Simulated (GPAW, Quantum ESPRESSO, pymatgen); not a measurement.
# Which functional reproduces the cell of TePb (Altaite)?, part 2 of 2

The experiment: a structure determination of TePb (Altaite) (doi:10.1107/S0108270187091509, 1987; from the Crystallography Open Database) gives coordinates of symmetry Fm-3m and, in the standard setting, a = 6.4541 Å, at 298 K. Of 2 other database entries left by a screen for date, conditions and known doubts (one for each paper, copies merged, outliers from papers on other subjects dropped), 2 agree within 0.3 % on the edges; their volumes differ by +0.4 to +0.9 %. An edge of 6.4595 Å at 300 K is reported in pmc:6888120. The calculations give a static lattice, without the thermal and zero-point expansion that the measured cell holds, so a cell somewhat smaller than measured can be the better one. How near does each level of theory come, and at what cost?

Plane-wave DFT relaxations.

So far, conv a (Å): step 2 (PBE, the base run (Quantum ESPRESSO, GBRV 1.5 ultrasoft)) 6.56; step 3 (PBEsol) 6.44; step 4 (LDA) 6.37; step 5 (vdW-DF-cx) 6.46.

## Step 6: rev-vdW-DF2

Level of this step: DFT, rev-vdW-DF2, plane waves, GBRV 1.5 ultrasoft potentials, scalar-relativistic, no spin, cell and ions relaxed at zero pressure, no thermal or zero-point expansion (Quantum ESPRESSO).

rev-vdW-DF2 pairs the second vdW-DF kernel with a softer exchange; it runs on the PBE potentials.

Input file pw.in:

```
&control
  calculation = 'vc-relax'
  pseudo_dir = './'
  outdir = './tmp'
  disk_io = 'none'
  tstress = .true.
  tprnfor = .true.
  forc_conv_thr = 3.89e-04
  etot_conv_thr = 1.0e-4
  nstep = 60
/
&system
  ibrav = 0
  nat = 2
  ntyp = 2
  ecutwfc = 40
  ecutrho = 240
  occupations = 'smearing'
  smearing = 'fd'
  degauss = 0.00367
  input_dft = 'vdw-df2-b86r'
/
&electrons
  conv_thr = 1.0e-08
  mixing_beta = 0.4
  electron_maxstep = 120
/
&ions
/
&cell
  press_conv_thr = 0.15
/
ATOMIC_SPECIES
  Te 127.600 te_pbe_v1.uspp.F.UPF
  Pb 207.200 pb_pbe_v1.uspp.F.UPF
CELL_PARAMETERS angstrom
  0.00000000 3.22705000 3.22705000
  3.22705000 0.00000000 3.22705000
  3.22705000 3.22705000 0.00000000
ATOMIC_POSITIONS crystal
  Te 0.50000000 0.50000000 0.50000000
  Pb 0.00000000 0.00000000 0.00000000
K_POINTS automatic
  9 9 9 0 0 0
```

The run is started by

```bash
$ OMP_NUM_THREADS=1 mpirun -n 4 pw.x -nk 4 -in pw.in > pw.x.log
```

Log:

```text
[banner, memory and clock lines left out]
Program PWSCF v.7.5 starts

          URL

     IMPORTANT: XC functional enforced from input :
     Exchange-correlation= VDW-DF2-B86R
                           (   1   4  26   0   2   0   0)
     Any further DFT definition will be discarded
     Please, verify this is what you really want

     Message from routine setup:
     using ibrav=0 with symmetry is DISCOURAGED, use correct ibrav instead

[...]
-0.00000000   0.00000000  -0.00000022           -0.00        0.00       -0.03

     Message from routine punch:
     Nothing written, as per user request (disk_io='none')

     [... timings left out ...]
Note: The following floating-point exceptions are signalling: IEEE_UNDERFLOW_FLAG
Note: The following floating-point exceptions are signalling: IEEE_UNDERFLOW_FLAG
Note: The following floating-point exceptions are signalling: IEEE_UNDERFLOW_FLAG
Note: The following floating-point exceptions are signalling: IEEE_UNDERFLOW_FLAG
[key lines of the parts left out:]
!    total energy              =    -190.58047370 Ry
the Fermi energy is     7.4080 ev
convergence has been achieved in  10 iterations
```

Run time: 47 s. Hardware: 4 MPI ranks of Arm Neoverse V2, shared host; peak memory 0.53 GiB.

Conventional cell: a = 6.5147 Å (+0.94 %); volume 34.562 Å³ an atom.

rev-vdW-DF2: volume error +2.8 %, against +5.1 % for PBE; the edges move by 0.73 % at most.

## Step 7: PBE (GPAW)

Another program, GPAW, with other potentials tests how much of the PBE result belongs to the implementation.

An ASE script drives it: GPAW 26.7.0, plane waves to 700 eV, k-mesh 9×9×9, Fermi–Dirac 0.05 eV, symmetry fixed, BFGS on atoms and cell to 0.01 eV/Å.

The run is started by

```bash
$ OMP_NUM_THREADS=1 mpirun -n 4 gpaw python run.py > run.log
```

Log:

```text
Step     Time          Energy          fmax
BFGS:    0 --:--:--       -7.797994        0.423056
BFGS:    1 --:--:--       -7.804893        0.337372
BFGS:    2 --:--:--       -7.817392        0.018001
BFGS:    3 --:--:--       -7.817431        0.000841
converged: True
cell: [ 4.63545  4.63545  4.63545 60.      60.      60.     ]
pressure (GPa): 0.004
```

Conventional cell: a = 6.5555 Å (+1.57 %); volume 35.215 Å³ an atom.

PBE (GPAW): volume error +4.8 %, against +5.1 % for PBE; the edges move by 0.11 % at most.

## Step 8: PBE-D3(BJ)

A dispersion term is added to PBE, to see how much it pulls the cell in.

pw.in: that of step 6 with these lines changed.

```diff
@@ -20,3 +20,5 @@
   degauss = 0.00367
-  input_dft = 'vdw-df2-b86r'
+  vdw_corr = 'dft-d3'
+  dftd3_version = 4
+  dftd3_threebody = .false.
 /
```

The run is started by

```bash
$ OMP_NUM_THREADS=1 mpirun -n 4 pw.x -nk 4 -in pw.in > pw.x.log
```

Log:

```text
[banner, memory and clock lines left out]
Program PWSCF v.7.5 starts

          URL

     Message from routine setup:
     using ibrav=0 with symmetry is DISCOURAGED, use correct ibrav instead

     G-vector sticks info

     bravais-lattice index     =            0
     lattice parameter (alat)  =       8.6242  a.u.
     unit-cell volume          =     453.5693 (a.u.)^3
     number of atoms/cell      =            2
[...]
Computing stress (Cartesian axis) and pressure

     negative rho (up, down):  1.601E-02 0.000E+00
          total   stress  (Ry/bohr**3)                   (kbar)     P=       -0.00
[...]
0.00000000  -0.00000002   0.00000000            0.00       -0.00        0.00
   0.00000000  -0.00000000  -0.00000002            0.00       -0.00       -0.00

     Message from routine punch:
     Nothing written, as per user request (disk_io='none')

     [... timings left out ...]
[key lines of the parts left out:]
!    total energy              =    -190.77422580 Ry
the Fermi energy is     7.8568 ev
convergence has been achieved in  10 iterations
```

Elapsed: 21 s, on 4 MPI ranks; peak memory 0.38 GiB.

Conventional cell: a = 6.4622 Å (+0.13 %); volume 33.732 Å³ an atom.

PBE-D3(BJ): volume error +0.4 %, against +5.1 % for PBE; the edges move by 1.53 % at most.

## Step 9: Side by side

```tsv
run	Δa (%)	ΔV (%)	wall time
PBE	+1.68	+5.1	27 s
PBEsol	-0.29	-0.9	20 s
LDA	-1.26	-3.7	22 s
vdW-DF-cx	+0.03	+0.1	44 s
rev-vdW-DF2	+0.94	+2.8	47 s
PBE (GPAW)	+1.57	+4.8	–
PBE-D3(BJ)	+0.13	+0.4	21 s
```

Quantum ESPRESSO times are on 4 MPI ranks of Arm Neoverse V2, shared host.

## Step 10: What came out

```json
{"measured volume": "33.606 Å³ an atom", "range over the levels shown, base settings": "-3.7 to +5.1 %", "a, vdW-DF-cx": "6.4563 Å (measured 6.4541 Å)"}
```

In words: Among the levels shown here at base settings, second runs of a level in another program or with other potentials apart, nearest the measured volume is vdW-DF-cx (+0.1 %) and furthest PBE (+5.1 %). Thermal and zero-point motion add to the measured volume, from a few tenths of a percent in stiff or open networks to a few percent in soft salts, soft metals and crystals of the lightest elements, and a static lattice lacks it, so the fair target lies somewhat below the measured value, by an amount that wasn't calculated. The other entries differ from the reference by up to 0.9 % in volume. The order among levels that lie close together is therefore not settled, and convergence was looked at for the base level at most. LDA and PBE bracket the measured volume, as they mostly do. Dispersion changes the volume by -4.8 points in PBE-D3(BJ). PBE (GPAW) lands -0.3 points from the PBE run in Quantum ESPRESSO; its own cutoff and mesh weren't tested. No run shown here has spin-orbit coupling, which can matter for elements this heavy. Among the Quantum ESPRESSO levels shown, wall times run from 20 s (PBEsol) to 47 s (rev-vdW-DF2); they depend on the number of relaxation steps and on a shared host as well as on the functional. The series held 11 more runs that this account leaves out, of which 2 used unsound settings on purpose. Further levels at base settings are among them, so «nearest», «furthest» and the ranges hold for the levels shown alone.

[Logs are printed without paths, hosts, clocks, repeated set-up lines and the standing remarks that a program may print on its own settings, such as how far it seeks lower states.]

[Hosts, paths, dates, database ids (printed as entryN), source tags and the programs' standing remarks are cut or masked in the printed files.]

[Quantum ESPRESSO's closing line is left out.]
